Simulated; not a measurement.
**Quasiparticle gap of SnS2 (layers cut from the bulk crystal)**

How far does one-shot GW move the PBE gap of SnS2 (layers cut from the bulk crystal)?

Method: PBE, then G0W0 on it, plane waves, PAW.

Report form: the programs' logs are mostly left out.

## 1. Starting point

The cell holds 3 atoms: 2 S and 1 Sn. Its edges and angles: a = 3.676 Å, b = 3.676 Å, c = 33.000 Å, α = 90.0°, β = 90.0°, γ = 120.0°. It derives from SnS2. Vacuum lies along c.

The start is a generated structure, not a measured one. At the settings of the band run the largest force is still 0.07 eV/Å. The Coulomb interaction is cut off across the vacuum.

## 2. Relaxation

The structure is relaxed first.

This step: DFT, PBE-D3(BJ), plane waves, PAW; PAW set soft_1.

Input file input.yaml:

```yaml
crystal:
  lattice:
    - [3.6758468805, 0.0, 0.0]
    - [-1.8379234403, 3.1833767789, 0.0]
    - [0.0, 0.0, 33.0]
  atoms:
    - { symbol: S, position: [0.0, 0.0, 0.4557262982] }
    - { symbol: Sn, position: [0.33333333, 0.66666666, 0.5000052775] }
    - { symbol: S, position: [0.66666667, 0.33333334, 0.5442737018] }
  periodic: [true, true, false]
kpoints:
  mp_grid: { grid: [6, 6, 1] }
hamiltonian:
  xc: pbe
  dispersion: d3bj
  pseudopotentials: { kind: paw, paw: { folder: soft_1 } }
scf:
  occupations: { method: fermi_dirac, width: 0.02 }
relax:
  f_tol: 0.01
  max_steps: 100
  cell: {}
```

On the command line:

```bash
> dft run input.yaml --threads 4 --pin off --max-ram 17510MiB --backend cpu --events-out ev --progress --plain --runs-dir out
```

It took 5.6 s on 4 threads of Arm Neoverse V1, shared host; peak memory 0.59 GiB; 18 s of CPU time.

Relaxation path:

```tsv
step	energy less that of the first step (eV)	largest force component (eV/Å)	volume (Å³)
1	0.0000	0.2017	386.15
2	0.0047	0.2995	382.01
3	-0.0042	0.0019	384.38
4*	-0.0042	0.0019	384.38
```

Relaxation steps marked * repeat the geometry before them on a plane-wave basis chosen anew for their cell, so energy and pressure can jump there. Relaxation step 2 was tried and not accepted.

Forces are held to the 12 operations that the run works with; a distortion that breaks them can't arise in this run.

```tsv
cell as run	before	after	change
a (Å)	3.676	3.667	-0.2 %
b (Å)	3.676	3.667	-0.2 %
```

The atoms that moved most (Å, along periodic axes as changes of fractional coordinates times the final cell, across vacuum about the mean position):

```tsv
atom	dx	dy	dz	length
S3	0.000	0.000	0.022	0.022
S1	0.000	0.000	-0.022	0.022
```

Final coordinates:

```cif
data_structure
_symmetry_space_group_name_H-M 'P 1'
_symmetry_Int_Tables_number 1
_cell_length_a 3.6674
_cell_length_b 3.6674
_cell_length_c 33.0000
_cell_angle_alpha 90.000
_cell_angle_beta 90.000
_cell_angle_gamma 120.000
_cell_volume 384.38
loop_
_atom_site_label
_atom_site_type_symbol
_atom_site_fract_x
_atom_site_fract_y
_atom_site_fract_z
_atom_site_occupancy
S1 S 0.00000 0.00000 0.45507 1
Sn2 Sn 0.33333 0.66667 0.50000 1
S3 S 0.66667 0.33333 0.54493 1
```

The program's warnings for this run: structure snapped to symmetry.

## 3. The PBE band structure

Levels along a band path and on the mesh show where this functional puts the band edges.

This step: DFT, PBE, plane waves, PAW; PAW set soft_1.

The cell differs from the one that the last finished run ended in (c 33.000 → 29.100 Å).

Input file input.yaml:

```yaml
crystal:
  lattice:
    - [3.6673868508, 0.0, 0.0]
    - [-1.8336934254, 3.1760501783, 0.0]
    - [0.0, 0.0, 29.1]
  atoms:
    - { symbol: S, position: [0.0, 0.0, 0.4490439203] }
    - { symbol: Sn, position: [0.3333333333, 0.6666666667, 0.5] }
    - { symbol: S, position: [0.6666666667, 0.3333333333, 0.5509560797] }
  periodic: [true, true, false]
kpoints:
  mp_grid: { grid: [6, 6, 1] }
  band_path:
    path:
      - [0, 0, 0]
      - [0.5, 0, 0]
      - [0.3333333333333, 0.3333333333333, 0]
      - [0, 0, 0]
    npoints: 10
hamiltonian:
  xc: pbe
  pseudopotentials: { kind: paw, paw: { folder: soft_1 } }
scf:
  occupations: { method: fermi_dirac, width: 0.02 }
  n_extra_bands: 5
output:
  eigenvalues: true
  forces: true
  stress: true
  write_density: true
  write_potential: true
  elf: true
  volumetric_format: npy
```

Wall time 2.6 s (4 threads); peak memory 0.57 GiB.

This step gave:

* filled bands: 13
* gap: 1.572 eV
* valence top at: k = (0.150, 0.000, 0.000)
* conduction bottom at: M
* least direct gap: 1.831 eV
* cell height: 29.10 Å
* thickness between outer atoms: 2.966 Å
* ionisation potential (top face): 6.767 eV
* electron affinity (top face): 5.196 eV

Over mesh and path the gap is 1.572 eV, from k = (0.150, 0.000, 0.000) to k = (0.500, 0.000, 0.000). The least direct gap found is 1.831 eV, at k = (0.500, 0.000, 0.000). On the 6×6×1 mesh alone the same run gives 1.576 eV, so that mesh misses an edge of PBE: 1.576 − 1.572 = +0.004 eV.

Electronic bands along the path, in eV, zero at the top of the highest nominally filled band:

```tsv
point	band 10	band 11	band 12	band 13	band 14	band 15	band 16	band 17
Γ	-0.47	-0.47	-0.09	-0.09	2.42	3.85	5.46	5.46
halfway	-1.69	-1.54	-0.61	-0.07	2.59	4.92	6.20	6.42
M	-2.21	-2.01	-0.51	-0.26	1.57	4.78	6.32	6.35
halfway	-3.01	-2.31	-0.72	-0.46	2.32	5.79	6.18	6.66
K	-3.53	-3.12	-0.64	-0.64	2.66	6.13	6.13	7.54
halfway	-2.65	-1.26	-0.80	-0.34	2.89	5.58	5.93	6.34
Γ	-0.47	-0.47	-0.09	-0.09	2.42	3.85	5.46	5.46
```

Electrostatic potential energy in the ca plane at fractional y = 0.000, with atoms of S within 0.2 Å of it. With pseudopotentials it is smooth inside the atoms' cores, unlike the true potential.

Ten even steps from '0' (-28 eV) to '9' (0 eV), each cell a mean:
```
99999999999999999710002788899999999999999999
99999999999999999851015788889999999999999999
99999999999999999986667777888899999999999999
99999999999999999998887656777899999999999999
99999999999999999999886545677789999999999999
99999999999999999999886545677889999999999999
99999999999999999998777666788899999999999999
99999999999999999973246778888999999999999999
99999999999999999820003788899999999999999999
99999999999999999700001788999999999999999999
```
Columns run along c (16.0 Å, from fractional 0.20 to 0.75 of the cell; values clipped at the 3rd and 97th percentile), rows up along a (3.7 Å). Atoms in or near the plane, at fractional coordinates: S at (0.45, 0.00).

Valence density in the ca plane at fractional y = 0.000, with atoms of S within 0.2 Å of it. It is the smooth field of the valence electrons, not physical close to the nuclei.

Ten even steps from '0' (0.0 e/Å³) to '9' (1.1 e/Å³), each cell a mean:
```
00000000000000000389697310000000000000000000
00000000000000000258985210000000000000000000
00000000000000000023443211111100000000000000
00000000000000000001112222333210000000000000
00000000000000000000011233344310000000000000
00000000000000000000111233333210000000000000
00000000000000000012222222222110000000000000
00000000000000000136764211111000000000000000
00000000000000000279996310000000000000000000
00000000000000001497288310000000000000000000
```
Columns run along c (16.0 Å, from fractional 0.20 to 0.75 of the cell), rows up along a (3.7 Å). Atoms in or near the plane, at fractional coordinates: S at (0.45, 0.00).

## 4. One-shot GW

G0W0 replaces the xc potential by a self-energy built once from the orbitals of the start. Levels are corrected in the window of bands that the input names, at points of the mesh.

This step: G0W0 on PBE, plane waves, PAW; PAW set soft_1.

input.yaml, the sections that differ from step 3:

```yaml
kpoints:
  mp_grid: { grid: [6, 6, 1] }
scf:
  occupations: { method: fixed }
  convergence: { dr2_threshold: 1.0e-10 }
gw:
  n_empty_bands: 403
  ecut_chi: 65.0
  qp_bands: [v2, c2]
  qp_kpoints: band_edges
  screening: { model: contour_deformation }
# crystal, hamiltonian: as in step 3
# output: removed
```

Elapsed: 1.7 min, on 4 threads; peak memory 2.3 GiB; 6.5 min of CPU time.

Numbers from this step:

```
bands summed                                    : 416
plane waves in the screening matrix             : 429
q-points in the mesh                            : 36
G0W0 gap over the corrected points              : 2.853 eV
k of the valence top                            : 0, 0.1667, 0
k of the conduction bottom                      : 0, -0.5, 0
starting gap on the mesh                        : 1.576 eV
Z at the valence top                            : 0.7322
Z at the conduction bottom                      : 0.7674
least direct G0W0 gap over the corrected points : 3.146 eV
```

Over all 7 irreducible mesh points the G0W0 gap is 2.853 eV, from k = (0.000, 0.167, 0.000) to k = (0.000, -0.500, 0.000). The PBE gap of this run on the mesh is 1.576 eV. The two states that bound the G0W0 gap lie that far apart at the start, so the correction of the gap is 2.853 − 1.576 = +1.277 eV.

Labels follow the order of the start: v1 is the top filled band, c1 the lowest empty one; levels that stay degenerate share a row, the window can cut a multiplet, doubted levels are not marked in this list, bands outside the window were not corrected, and the list may be a part of the corrected levels. Levels before and after the correction, in eV, zero at the valence-band top of each column:

```tsv
	conduction bottom	valence top
Kohn-Sham	1.58	0.00
G0W0	2.85	0.00
```

```tsv
	level	occupation	energy (eV)
Kohn-Sham	(0 0.167 0) v2	2	-0.717
Kohn-Sham	(0 0.167 0) v1	2	0.000
Kohn-Sham	(0 0.167 0) c1	0	2.948
Kohn-Sham	(0 0.167 0) c2	0	4.694
Kohn-Sham	(0 -0.5 0) v2	2	-0.501
Kohn-Sham	(0 -0.5 0) v1	2	-0.254
Kohn-Sham	(0 -0.5 0) c1	0	1.576
Kohn-Sham	(0 -0.5 0) c2	0	4.786
G0W0	(0 0.167 0) v2	2	-0.892
G0W0	(0 0.167 0) v1	2	0.000
G0W0	(0 0.167 0) c1	0	4.353
G0W0	(0 0.167 0) c2	0	5.910
G0W0	(0 -0.5 0) v2	2	-0.644
G0W0	(0 -0.5 0) v1	2	-0.293
G0W0	(0 -0.5 0) c1	0	2.853
G0W0	(0 -0.5 0) c2	0	6.000
```

The parts of the quasiparticle energy for the two states that bound the G0W0 gap, in eV on the run's own scale (QP = start + Σx + Σc − Vxc, with Σc at the quasiparticle energy):

```tsv
edge	k	band	start	Σx	Σc	Vxc	Z	QP
valence top	(0.000, 0.167, 0.000)	13	−6.772	−18.212	1.873	−15.844	0.732	−7.267
conduction bottom	(0.000, -0.500, 0.000)	14	−5.196	−10.556	−2.843	−14.181	0.767	−4.415
```

## 5. Spin-orbit coupling in PBE

This run has two-component orbitals with spin-orbit coupling.

This step: DFT, PBE with spin-orbit coupling, plane waves, PAW; PAW set soft_1.

Input file input.yaml:

```yaml
crystal:
  lattice:
    - [3.6673868508, 0.0, 0.0]
    - [-1.8336934254, 3.1760501783, 0.0]
    - [0.0, 0.0, 29.1]
  atoms:
    - { symbol: S, position: [0.0, 0.0, 0.4490439203] }
    - { symbol: Sn, position: [0.3333333333, 0.6666666667, 0.5] }
    - { symbol: S, position: [0.6666666667, 0.3333333333, 0.5509560797] }
  periodic: [true, true, false]
kpoints:
  mp_grid: { grid: [6, 6, 1] }
  band_path:
    path:
      - [0.0, 0.0, 0.0]
      - [0.5, 0.0, 0.0]
      - [0.3333333333, 0.3333333333, 0.0]
      - [0.15, 0.0, 0.0]
    npoints: 1
hamiltonian:
  xc: pbe
  pseudopotentials: { kind: paw_fr, paw: { folder: soft_1 } }
scf:
  occupations: { method: fixed }
  n_extra_bands: 10
magnetization:
  noncollinear: true
  spin_orbit: true
output:
  eigenvalues: true
  forces: true
  stress: true
```

Wall time 8.2 s (4 threads); peak memory 1.1 GiB; 31 s of CPU time.

Numbers from this step:

| Item | Value |
| --- | --- |
| gap | 1.575 eV |
| valence top at | k = (0.150, 0.000, 0.000) |
| conduction bottom at | M |
| least direct gap | 1.833 eV |
| cell height | 29.10 Å |
| thickness between outer atoms | 2.966 Å |
| ionisation potential (top face) | 6.765 eV |
| electron affinity (top face) | 5.190 eV |

Over mesh and listed points the gap is 1.575 eV, from k = (0.150, 0.000, 0.000) to k = (0.500, 0.000, 0.000). The least direct gap found is 1.833 eV, at k = (0.500, 0.000, 0.000). On the 6×6×1 mesh alone the same run gives 1.579 eV, so that mesh misses an edge of PBE+SOC: 1.579 − 1.575 = +0.004 eV. PBE+SOC against PBE: 1.575 − 1.572 = +0.003 eV, with the same mesh, set of files (read in its fully relativistic form for the spin-orbit run) and cutoff, and both edges at the same k points. The spin-orbit run sees mesh and listed points alone, so its gap is an upper bound: the coupling can move an edge off these points, and the change over the zone, its sign included where it is small, is not known.

## 6. Side by side

Each gap is the least one over the points named; times are wall times on shared hosts, not benchmarks. A G0W0 time includes the run's own self-consistent start. Runs with listed points see these and the mesh alone, so an edge that moves elsewhere is missed. Rows marked * are further runs, not shown as steps, whose inputs differ from the G0W0 step on the same start in the columns given; solver thresholds can differ too. Symmetry makes (0.500, 0.000, 0.000) and (0.000, -0.500, 0.000) one point.

```tsv
level	mesh	files, cutoff	bands summed, screening	points	gap (eV)	valence top	conduction bottom	least direct gap (eV)	time
PBE	6×6×1	soft_1 PAW, 420 eV	-	mesh and path	1.572	(0.150, 0.000, 0.000)	(0.500, 0.000, 0.000)	1.831	2.6 s
PBE+SOC	6×6×1	soft_1 PAW, 420 eV	-	mesh and listed points	1.575	(0.150, 0.000, 0.000)	(0.500, 0.000, 0.000)	1.833	8.2 s
G0W0@PBE*	6×6×1	soft_1 PAW, 420 eV	179, 36 eV	all 7 irreducible mesh points	2.867	(0.000, 0.167, 0.000)	(0.000, -0.500, 0.000)	3.176	24 s
G0W0@PBE	6×6×1	soft_1 PAW, 420 eV	416, 65 eV	all 7 irreducible mesh points	2.853	(0.000, 0.167, 0.000)	(0.000, -0.500, 0.000)	3.146	1.7 min
```

## 7. Summary of results

| Quantity | Value |
| --- | --- |
| PBE gap over mesh and path | 1.572 eV, from k = (0.150, 0.000, 0.000) to k = (0.500, 0.000, 0.000) |
| G0W0@PBE gap over all 7 irreducible mesh points | 2.853 eV, from k = (0.000, 0.167, 0.000) to k = (0.000, -0.500, 0.000) |
| PBE+SOC gap over mesh and listed points | 1.575 eV |
| GW settings | 6×6×1 mesh, 403 empty bands, screening to 65 eV, PAW set soft_1 files |
| known limits | finite bands, screening cutoff and k mesh; no spin-orbit coupling in G0W0; screening cutoff under 40 eV in some runs |

In words: Over all 7 irreducible mesh points the G0W0 gap is 2.853 eV, from k = (0.000, 0.167, 0.000) to k = (0.000, -0.500, 0.000). The PBE gap of this run on the mesh is 1.576 eV. The two states that bound the G0W0 gap lie that far apart at the start, so the correction of the gap is 2.853 − 1.576 = +1.277 eV. The valence state moves by −7.267 − (−6.772) = −0.495 eV and the conduction state by −4.415 − (−5.196) = +0.781 eV, on the run's own scale; with 179 bands the edge states move by −0.227 and +1.064 eV, so the split between the edges depends on the bands and cutoff. Over mesh and path, PBE puts the valence top at k = (0.150, 0.000, 0.000), where no G0W0 correction was computed. The G0W0 gap over the whole zone is therefore not known from this run; at its settings it can only be equal to or under the 2.853 eV found, and no correction is carried over from another point. For the start itself the gap is 1.572 eV over mesh and path and 1.576 eV on the mesh of the G0W0 run. From 179 bands and 36 eV to 416 bands and 65 eV the gap moves by 2.853 − 2.867 = −0.014 eV; bands and screening cutoff rise together, so their parts are not told apart. Two runs can't test a law of convergence, so the limit is not known. PBE+SOC against PBE: 1.575 − 1.572 = +0.003 eV, with the same mesh, set of files (read in its fully relativistic form for the spin-orbit run) and cutoff, and both edges at the same k points. The spin-orbit run sees mesh and listed points alone, so its gap is an upper bound: the coupling can move an edge off these points, and the change over the zone, its sign included where it is small, is not known. What spin-orbit coupling does to the G0W0 levels was not computed, so no sum with the G0W0 gap is formed. The G0W0 runs are scalar-relativistic. No pair of G0W0 runs that differ in the mesh alone is shown (6×6×1 is a supercell whose nearest images lie 22 Å apart), so the error from the mesh is not known here. G0W0 is shown with one set of atomic data (soft_1 PAW), so the error from the files is not known here. A screening cutoff under 40 eV is crude: G0W0@PBE with 179 bands at 36 eV.

[Paths, hosts, dates, memory and timing lines, banners, echoed tables and standing remarks are left out of the program output.]

[Logs are printed without paths, hosts, clocks, repeated set-up lines and the standing remarks that a program may print on its own settings, such as how far it seeks lower states.]

[Runs of the session that timed out or met a known fault of the program may be left out.]

[Cells called generated may have been cut or substituted from an entry of the Crystallography Open Database or the Materials Project.]

[Hosts, paths, dates, database ids (printed as entryN), source tags and the programs' standing remarks are cut or masked in the printed files.]
